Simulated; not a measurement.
**GdN: which magnetic order is lowest**

Wanted: the moments of GdN and the energy of each order that was tried.

Main program and level: unnamed code; PBEsol with U = 6 eV on Gd f; plane-wave spin-polarised DFT, collinear, default PAW files, self-consistent single point.

The database entry behind the starting cell differs from later determinations by our own check (about 0.3 % long), so it need not match the best structure at ambient conditions.

## Step 1: The starting structure

Symmetry: Fm-3m, No. 225, cubic system. The conventional cell has a = 4.999 Å, b = 4.999 Å, c = 4.999 Å, α = 90.00°, β = 90.00°, γ = 90.00°. Nearest to Gd lie 6 N at 2.50 Å. Nearest to N lie 6 Gd at 2.50 Å. Farther neighbours and most contacts between anions are not listed.

As a file:

```cif
data_structure
_symmetry_space_group_name_H-M 'Fm-3m'
_symmetry_Int_Tables_number 225
_cell_length_a 4.9990
_cell_length_b 4.9990
_cell_length_c 4.9990
_cell_angle_alpha 90.000
_cell_angle_beta 90.000
_cell_angle_gamma 90.000
_cell_volume 124.93
loop_
_atom_site_label
_atom_site_type_symbol
_atom_site_symmetry_multiplicity
_atom_site_Wyckoff_symbol
_atom_site_fract_x
_atom_site_fract_y
_atom_site_fract_z
_atom_site_occupancy
Gd1 Gd 4 a 0.00000 0.00000 0.00000 1
N1 N 4 b 0.50000 0.00000 0.00000 1
```

## Step 2: Run 1 (ferro +)

The first start has every moment pointing the same way.

input.yaml reads:

```yaml
crystal:
  lattice:
    - [0.0, 2.4995, 2.4995]
    - [2.4995, 0.0, 2.4995]
    - [2.4995, 2.4995, 0.0]
  atoms:
    - { symbol: Gd, position: [0.0, 0.0, 0.0], spin: 7.0 }
    - { symbol: "N", position: [0.5, 0.5, 0.5] }
magnetization:
  spin_polarized: true
kpoints:
  mp_grid: { grid: [10, 10, 10] }
hamiltonian:
  xc: pbesol
  hubbard:
    sites: [{ species: Gd, l: f, u_eff: 6.0 }]
    projectors: ortho-atomic
scf:
  occupations: { method: fermi_dirac, width: 0.1 }
  lower_state_search: "off"
checkpoint:
  write: ground.run
  compress: false
  write_wavefunctions: false
  write_every: 100000
```

Started as:

```
dft run input.yaml --threads 4 --pin off --max-ram 8192MiB --backend cpu --events-out ev --progress --plain --runs-dir out
```

Numbers of over 12 decimals in the logs are rounded to 6 here.

Log:

```text
Engine: dft, aarch64-unknown-linux-gnu
Pseudopotentials: kind: paw
Pseudopotential: Gd, paw, valence charge 18, recommended cutoff 420 eV (normal), Gd.paw
Pseudopotential: N, paw, valence charge 5, recommended cutoff 420 eV (normal), N.paw
Functional definition: PBEsol
  exchange = pbesol_x
  correlation = pbesol_c
Crystal: 2 atoms, lattice volume = 31.231 Å³
Basis set: ecut = 420 eV, 609 PW (Γ)
Bands: 19, of which v1, the nominal top of the filled ones, is band 12 counted from 1 (11 counted from 0)
Symmetry: 48 space group operations
Space group: Fm-3m (ITA 225), of the structure as read, at distance tolerance 3.1e-5 Å
Magnetic group: BNS 225.116 (UNI 1618), of the structure as read, at distance tolerance 3.1e-5 Å
k-points: 47 of 1000
Non-local potential: Gd, projectors of the file, l = 0: 3, l = 1: 2, l = 2: 2, l = 3: 3
Non-local potential: N, projectors of the file, l = 0: 2, l = 1: 2, l = 2: 1
PAW form: soft (Blöchl's): semilocal exchange-correlation on the pseudo side does not see the compensation charge
PAW frozen core: Gd, regenerated for the run's functional, and the local potential with it (the file was generated under x = pbe(κ = 0.804, μ = 0.219515), c = pbe(β = 0.066725))
PAW frozen core: N, regenerated for the run's functional, and the local potential with it (the file was generated under x = pbe(κ = 0.804, μ = 0.219515), c = pbe(β = 0.066725))
PAW one-centre angular grid: Gd, 590 points (default); XC on 64 Gauss nodes
PAW one-centre angular grid: N, 110 points (default); XC on 64 Gauss nodes
Initial density: superposition of atomic densities (chi_scale 0.1, normalization cell, long waves kept (reshape's long-wave potential 0.00 eV rms))
Starting moments: Σ|m| = 7 μB on 1 of 2 sites
Initial wavefunctions: pseudopotential atomic-orbital guess
Functional: x = pbesol(κ = 0.804, μ = 0.123457), c = pbesol(β = 0.046)
SCF iter   1: F=—  HF=-9606.435574 eV  |F-HF|=—  |Δ(HF+E_count)|=         —  Δρ=3.01e-1 (↑2.47e-1 ↓3.01e-1)  dr2=9.29e-1  dr2_m=2.14e1  M=7.008 μB ∫|m|=7.449 μB  β_m=1.00  ethr=3.10e-3  ⟨swp⟩=5.2  Hψ=7335  notcnv=0
preconditioner: auto → none  [insulator: Δε(μ)=0.276 eV  Ē_g=13.997 eV  σ=0.100 eV  W_gap=0.60  n_scr=14 (ndim 8)  ℏωp=30.4 eV  f_vac=0.000  D(μ)=0.10/eV (n_scr^D=0)  ε∞_Penn≈5.7]
SCF iter   2: F=—  HF=-9603.062362 eV  |F-HF|=—  |Δ(HF+E_count)|=    3.37e0  Δρ=3.71e-2 (↑2.13e-2 ↓3.71e-2)  dr2=2.34e-1  dr2_m=1.29e-1  M=6.998 μB ∫|m|=7.388 μB  β_m=1.00  ethr=3.10e-3  ⟨swp⟩=2.5  Hψ=4264  notcnv=0  defer=138
preconditioner: auto → Kerker (q_TF=auto, 2.593 Å⁻¹)  [metal: Δε(μ)=0.085 eV  Ē_g=13.951 eV  σ=0.100 eV  W_gap=0.21  n_scr=14 (ndim 8)  ℏωp=30.4 eV  f_vac=0.000  D(μ)=0.11/eV (n_scr^D=0)]
spin=Collinear: Kerker preconditioning applied to the charge; magnetization (m = ρ↑ − ρ↓) channel mixes plain (no charge-response kernel on spin).
SCF iter   3: F=—  HF=-9606.049670 eV  |F-HF|=—  |Δ(HF+E_count)|=    2.99e0  Δρ=1.43e-2 (↑1.43e-2 ↓1.35e-2)  dr2=9.33e-2  dr2_m=1.78e-3  M=6.998 μB ∫|m|=7.328 μB  β_m=1.00  ethr=1.02e-3  ⟨swp⟩=3.0  Hψ=3474  notcnv=0  defer=138
SCF iter   4: F=—  HF=-9607.915518 eV  |F-HF|=—  |Δ(HF+E_count)|=    1.87e0  Δρ=5.30e-3 (↑5.30e-3 ↓3.71e-3)  dr2=1.53e-2  dr2_m=1.39e-3  M=6.999 μB ∫|m|=7.307 μB  β_m=0.30  ethr=4.06e-4  ⟨swp⟩=2.6  Hψ=3589  notcnv=0  defer=137
SCF iter   5: F=—  HF=-9608.792046 eV  |F-HF|=—  |Δ(HF+E_count)|=   8.77e-1  Δρ=2.90e-3 (↑2.79e-3 ↓2.90e-3)  dr2=2.73e-3  dr2_m=1.42e-3  M=6.998 μB ∫|m|=7.305 μB  β_m=1.00  ethr=6.66e-5  ⟨swp⟩=2.7  Hψ=3170  notcnv=0  defer=138
SCF iter   6: F=—  HF=-9609.195534 eV  |F-HF|=—  |Δ(HF+E_count)|=   4.03e-1  Δρ=1.18e-3 (↑1.17e-3 ↓1.18e-3)  dr2=7.24e-4  dr2_m=1.70e-4  M=6.998 μB ∫|m|=7.302 μB  β_m=1.00  ethr=1.19e-5  ⟨swp⟩=2.3  Hψ=3552  notcnv=0  defer=132
SCF iter   7: F=—  HF=-9609.386011 eV  |F-HF|=—  |Δ(HF+E_count)|=   1.90e-1  Δρ=1.12e-3 (↑1.12e-3 ↓4.80e-4)  dr2=1.14e-4  dr2_m=1.62e-4  M=6.999 μB ∫|m|=7.300 μB  β_m=0.30  ethr=3.15e-6  ⟨swp⟩=2.2  Hψ=3247  notcnv=0  defer=121
Mixer restart at iter 7: flushing history
spin-set hold released at iteration 7 (site moments contracting): the magnetisation degrees of freedom join the quasi-Newton model from the next iteration; the mixer history was flushed
SCF iter   8: F=—  HF=-9609.479081 eV  |F-HF|=—  |Δ(HF+E_count)|=   9.31e-2  Δρ=8.85e-4 (↑8.85e-4 ↓7.91e-4)  dr2=1.12e-5  dr2_m=1.91e-4  M=6.999 μB ∫|m|=7.299 μB  β_m=0.65  ethr=4.94e-7  ⟨swp⟩=2.5  Hψ=3290  notcnv=0  defer=118
SCF iter   9: F=—  HF=-9609.572583 eV  |F-HF|=—  |Δ(HF+E_count)|=   9.35e-2  Δρ=1.35e-3 (↑1.35e-3 ↓3.01e-4)  dr2=3.38e-4  dr2_m=1.83e-4  M=6.999 μB ∫|m|=7.296 μB  β_m=0.60  ethr=4.87e-8  ⟨swp⟩=3.4  Hψ=4669  notcnv=0  defer=116
SCF iter  10: F=—  HF=-9609.572348 eV  |F-HF|=—  |Δ(HF+E_count)|=   2.35e-4  Δρ=3.66e-4 (↑3.66e-4 ↓2.72e-4)  dr2=9.48e-6  dr2_m=2.67e-5  M=6.999 μB ∫|m|=7.296 μB  β_m=0.71  ethr=4.87e-8  ⟨swp⟩=3.0  Hψ=3686  notcnv=0  defer=116
SCF iter  11: F=—  HF=-9609.572367 eV  |F-HF|=—  |Δ(HF+E_count)|=   1.97e-5  Δρ=1.61e-4 (↑1.61e-4 ↓7.10e-5)  dr2=5.73e-6  dr2_m=3.19e-6  M=6.999 μB ∫|m|=7.296 μB  β_m=0.85  ethr=4.12e-8  ⟨swp⟩=2.0  Hψ=2822  notcnv=0  defer=110
SCF iter  12: F=—  HF=-9609.572368 eV  |F-HF|=—  |Δ(HF+E_count)|=   6.81e-7  Δρ=5.72e-5 (↑5.72e-5 ↓4.48e-5)  dr2=2.81e-6  dr2_m=6.94e-8  M=6.999 μB ∫|m|=7.297 μB  β_m=0.68  ethr=2.49e-8  ⟨swp⟩=2.0  Hψ=2390  notcnv=0  defer=110
SCF iter  13: F=-9609.572367 eV  HF=-9609.572367 eV  |F-HF|=1.38e-8  |Δ(HF+E_count)|=   7.12e-7  Δρ=7.13e-6 (↑5.89e-6 ↓7.13e-6)  dr2=5.64e-8  dr2_m=1.65e-9  M=6.999 μB ∫|m|=7.297 μB  ethr=4.35e-10  ⟨swp⟩=4.8  Hψ=6741  notcnv=0
SCF 1 converged in 13 iterations: F = -9609.572367 eV  dr2 = 5.64e-8
  greatest PAW one-centre occupation: 0.999 electrons in one spin orbital (limit 2), on the Gd atom at site 0 (counted from 0), in its partial waves of l = 0
SCF converged after 13 iterations
Magnetization: 6.9986 μB (14.9993 up, 8.0007 down)
Absolute magnetization: 7.2966 μB (∫|ρ↑−ρ↓|, with the PAW one-centre terms)
Spin contamination: 0.0303 ħ² per cell (⟨S²⟩ above its minimum at these occupations)
Per-site moments (μB) at R_I (Å): [(6.933284, 1.03104375), (-0.147281, 1.03104375)]
Free energy (F): -9609.572367 eV
Harris-Foulkes:  -9609.572367 eV  (|F-HF|=1.38e-8)
Internal energy: -9609.569032 eV  (E = F + TS)
E sigma→0 (E₀):  -9609.570700 eV
Entropy (-TS):   -0.003335 eV (-1.667 meV/atom)
Fermi energy:    14.218879 eV
--- Per-component energies (eV) ---
  E_band       = 40.266054
  E_kinetic    = 535.536553
  E_local      = -1908.257764  (includes V_loc(G=0)·N_el)
  E_nonlocal   = 332.061492
  E_hartree    = 777.360253
  E_xc         = -293.612131
  E_vxc        = -331.547576  (∫ρ·V_xc dr)
  E_hubbard    = 0.168098  (on-site DFT+U / exact-exchange correction)
  E_vhub       = -20.774154  (the Hubbard potential's part of the band-sum identity)
  E_paw        = -6466.434111  (= ΣΔE_a)
  E_vpaw       = -121.484971  (= ΣTr[D̂ρ^β])
  E_aug_tail   = 0.000089  (compensation charges beyond the density's cutoff)
  E_ewald      = -2587.080782
  E_core_change = 0.689270  (= ΣΔE_core)
  E_smearing   = -0.003335  (= −TS)
  E_closure    = -0.000000  (closes the sum)
  Σ components = -9609.572367   (vs F -9609.572367, Δ=0.00e0)
Occupation matrices written to <dir>
```

Wall time 1.1 s (4 threads of Arm Neoverse V2, shared host); peak memory 0.32 GiB; 3.5 s of CPU time.

Reading the cycles: dr2 is the Hartree energy of the density residual (eV), the measure of convergence; HF is the Harris–Foulkes estimate of the energy, which meets the free energy F at convergence.

Site moment by atom:

```csv
atom,site moment (μB)
Gd1,6.93
N2,-0.15
```

The run ends ferromagnetic, with moments up to 6.93 μB.

## Step 3: Order 2, typed as antiferro q=(0,1/2,1/2) +−

Wavevectors q are in fractions of the reciprocal vectors of the first cell as typed.

Now an order with opposed moments, at the same cutoff and smearing.

The cell is doubled to 4 atoms to hold this order.

input.yaml, the sections that differ from step 2:

```yaml
crystal:
  lattice:
    - [0.0, 2.4995, 2.4995]
    - [4.999, 0.0, 4.999]
    - [4.999, 2.4995, 2.4995]
  atoms:
    - { symbol: Gd, position: [0.0, 0.0, 0.0], spin: 7.0 }
    - { symbol: Gd, position: [0.0, 0.5, 0.0], spin: -7.0 }
    - { symbol: "N", position: [0.5, 0.0, 0.5] }
    - { symbol: "N", position: [0.5, 0.5, 0.5] }
kpoints:
  mp_grid: { grid: [10, 5, 10] }
# magnetization, hamiltonian, scf, checkpoint: as in step 2
```

Log:

```text
basis.fft_grid_basis auto: the FFT boxes are laid along the combinations [[1, 0, 0], [0, 1, -1], [-1, 0, 1]] of the cell's own vectors, 3.535, 3.535 and 4.999 Å long. The dense box has 24×24×36 points. Along the cell's own vectors, as sized, it would have 24×48×45, 2.50 times as many. basis.fft_grid_basis: typed keeps the cell's own vectors: state it where this run's energies or levels are differenced outside the engine with another run's, or held beside a run that keeps those vectors.
[...]
Crystal: 4 atoms, lattice volume = 62.463 Å³
Basis set: ecut = 420 eV, 1229 PW (Γ), FFT grids on a1, a2−a3, −a1+a3
Bands: 36, of which v1, the nominal top of the filled ones, is band 23 counted from 1 (22 counted from 0)
Symmetry: 16 space group operations
[...]
k-points: 63 of 500
[...]
Starting moments: Σ|m| = 14 μB on 2 of 4 sites
Starting magnetic order: antiferromagnet; a translation exchanges its spin sublattices: spin-degenerate at every k-point
[...]
SCF iter   1: F=—  HF=-19213.270920 eV  |F-HF|=—  |Δ(HF+E_count)|=         —  Δρ=2.76e-1 (↑2.76e-1 ↓2.76e-1)  dr2=1.76e0  dr2_m=4.29e1  M=0.000 μB ∫|m|=14.474 μB  β_m=1.00  ethr=3.10e-3  ⟨swp⟩=5.4  Hψ=8656  notcnv=0  defer=28
[...]
SCF iter  15: F=-19219.121992 eV  HF=-19219.121992 eV  |F-HF|=6.78e-9  |Δ(HF+E_count)|=   1.53e-7  Δρ=3.92e-6 (↑3.92e-6 ↓3.92e-6)  dr2=2.75e-8  dr2_m=1.86e-9  M=0.000 μB ∫|m|=14.261 μB  ethr=2.17e-10  ⟨swp⟩=2.1  Hψ=6063  notcnv=0
SCF 1 converged in 15 iterations: F = -19219.121992 eV  dr2 = 2.75e-8
[...]
SCF converged after 15 iterations
Magnetization: 0.0000 μB (23.0000 up, 23.0000 down)
Absolute magnetization: 14.2607 μB (∫|ρ↑−ρ↓|, with the PAW one-centre terms)
[...]
Per-site moments (μB) at R_I (Å): [(6.918417, 1.03104375), (-6.918417, 1.03104375), (0.052618, 1.03104375), (-0.052618, 1.03104375)]
Free energy (F): -19219.121992 eV
[...]
Internal energy: -19219.113595 eV  (E = F + TS)
E sigma→0 (E₀):  -19219.117793 eV
Entropy (-TS):   -0.008398 eV (-2.099 meV/atom)
Fermi energy:    14.128515 eV
[...]
Occupation matrices written to <dir>
```

The job ended after 2.8 s (4 threads; peak memory 0.53 GiB).

Site moment by atom:

```csv
atom,site moment (μB)
Gd1,6.92
Gd2,-6.92
N3,0.05
N4,-0.05
```

The run ends antiferromagnetic, with moments up to 6.92 μB, 5.69 meV an atom above the first run in free energy.

## Step 4: Start 3: antiferro q=(0,0,1/2) +−

A self-consistent run from these starting moments shows which magnetic state they lead to.

This order needs a doubled cell of 4 atoms.

This run holds the same structure in another cell (b 7.070 → 3.535 Å, c 6.122 → 7.070 Å, α 30.0 → 60.0°, β 54.7 → 60.0°).

input.yaml, the sections that differ from step 3:

```yaml
crystal:
  lattice:
    - [0.0, 2.4995, 2.4995]
    - [2.4995, 0.0, 2.4995]
    - [4.999, 4.999, 0.0]
  atoms:
    - { symbol: Gd, position: [0.0, 0.0, 0.0], spin: 7.0 }
    - { symbol: Gd, position: [0.0, 0.0, 0.5], spin: -7.0 }
    - { symbol: "N", position: [0.5, 0.5, 0.25] }
    - { symbol: "N", position: [0.5, 0.5, 0.75] }
kpoints:
  mp_grid: { grid: [10, 10, 5] }
# magnetization, hamiltonian, scf, checkpoint: as in step 3
```

Log:

```text
[...]
Crystal: 4 atoms, lattice volume = 62.463 Å³
Basis set: ecut = 420 eV, 1219 PW (Γ)
Bands: 36, of which v1, the nominal top of the filled ones, is band 23 counted from 1 (22 counted from 0)
Symmetry: 12 space group operations
[...]
k-points: 58 of 500
[...]
Starting moments: Σ|m| = 14 μB on 2 of 4 sites
[...]
Per-site moments (μB) at R_I (Å): [(6.923906, 1.03104375), (-6.923906, 1.03104375), (-5.591290123049821e-17, 1.03104375), (2.135666751351302e-17, 1.03104375)]
Free energy (F): -19219.124162 eV
[...]
Internal energy: -19219.115799 eV  (E = F + TS)
E sigma→0 (E₀):  -19219.119981 eV
Entropy (-TS):   -0.008363 eV (-2.091 meV/atom)
Fermi energy:    14.114704 eV
[...]
Occupation matrices written to <dir>
[key lines of the parts left out:]
SCF converged after 19 iterations
Magnetization: 0.0000 μB (23.0000 up, 23.0000 down)
```

It took 3.1 s on 4 threads; peak memory 0.52 GiB; 12 s of CPU time.

Site moment by atom:

```csv
atom,site moment (μB)
Gd1,6.92
Gd2,-6.92
N3,0.00
N4,0.00
```

The run ends antiferromagnetic, with moments up to 6.92 μB, 5.14 meV an atom above the first run in free energy.

## Step 5: The states side by side

Lowest of the starts tried; no proof of the ground state. Ranking, by row:

```csv
typed order,final state,order kept,energy over the lowest (meV an atom),energy (meV a magnetic atom),largest moment (μB),net moment (μB a cell),atoms
ferro +,ferromagnetic,yes,0,0,6.933,6.999,2
"antiferro q=(0,0,1/2) +-",antiferromagnetic,yes,5.143,10.29,6.924,0,4
"antiferro q=(0,1/2,1/2) +-",antiferromagnetic,yes,5.686,11.37,6.918,0,4
```

## Step 6: Check by the couplings

Couplings from a run on the lowest state (constrained moments), for some of the shells:

```csv
pair,distance (Å),mean J (meV),range within the shell (meV)
Gd–Gd,3.53,0.642,0
Gd–Gd,5.00,0.102,0
Gd–Gd,6.12,0.0107,0
Gd–Gd,7.07,0.0339,0
Gd–Gd,7.90,0.0201,0
Gd–Gd,8.66,0.00211,0
Gd–Gd,9.35,0.00234,0
Gd–Gd,10.00,0.00623,0
```

With E = −Σ J e·e over ordered pairs, summed pair by pair out to 11.18 Å, the orders cost (meV a magnetic atom):

```csv
typed order,self-consistent,from the couplings
ferro +,0.0,0.0
"antiferro q=(0,0,1/2) +-",10.3,10.2
"antiferro q=(0,1/2,1/2) +-",11.4,11.6
```

## Step 7: Results

```yaml
lowest_state_found: ferromagnetic (typed ferro +)
largest_site_moment_in_that_state: 6.93 μB
net_moment_a_cell_in_that_state: 7 μB
next_state: antiferromagnetic, 10.3 meV a magnetic atom higher
```

Of the runs that finished, the ferromagnetic state from the start «ferro +» lies lowest, with moments up to 6.93 μB, 10 meV a magnetic atom below the next, an antiferromagnetic state. The moments on Gd change by no more than 1 % between the orders, so they keep their size. The couplings rank the orders as the self-consistent runs do; the largest miss is 0.215 meV, on an order at 11.4 meV.

Caveats: Only free energies at a smearing of 0.1 eV are compared; with states at the Fermi level the differences shift at zero width. Only the starts of this study were tried, which is no proof of the ground state: further patterns and wavevectors are not in the ranking. The cell is a database entry; whether it is the phase that this substance takes at low temperature was not checked, so the results belong to this structure alone. The program's own search for lower states was off in the run that this rests on. The 4f shell is half filled, so it carries no orbital moment to first order.

[Logs and program files are shortened in this print: banners, set-up blocks, solver, clock and traceback lines can be left out without a mark of their own.]

[Logs are printed without paths, hosts, clocks, repeated set-up lines and the standing remarks that a program may print on its own settings, such as how far it seeks lower states.]

[Hosts, paths, dates, database ids (printed as entryN), source tags and the programs' standing remarks are cut or masked in the printed files.]

[Where a cell is said to come from a database of computed structures, the database is the Materials Project.]
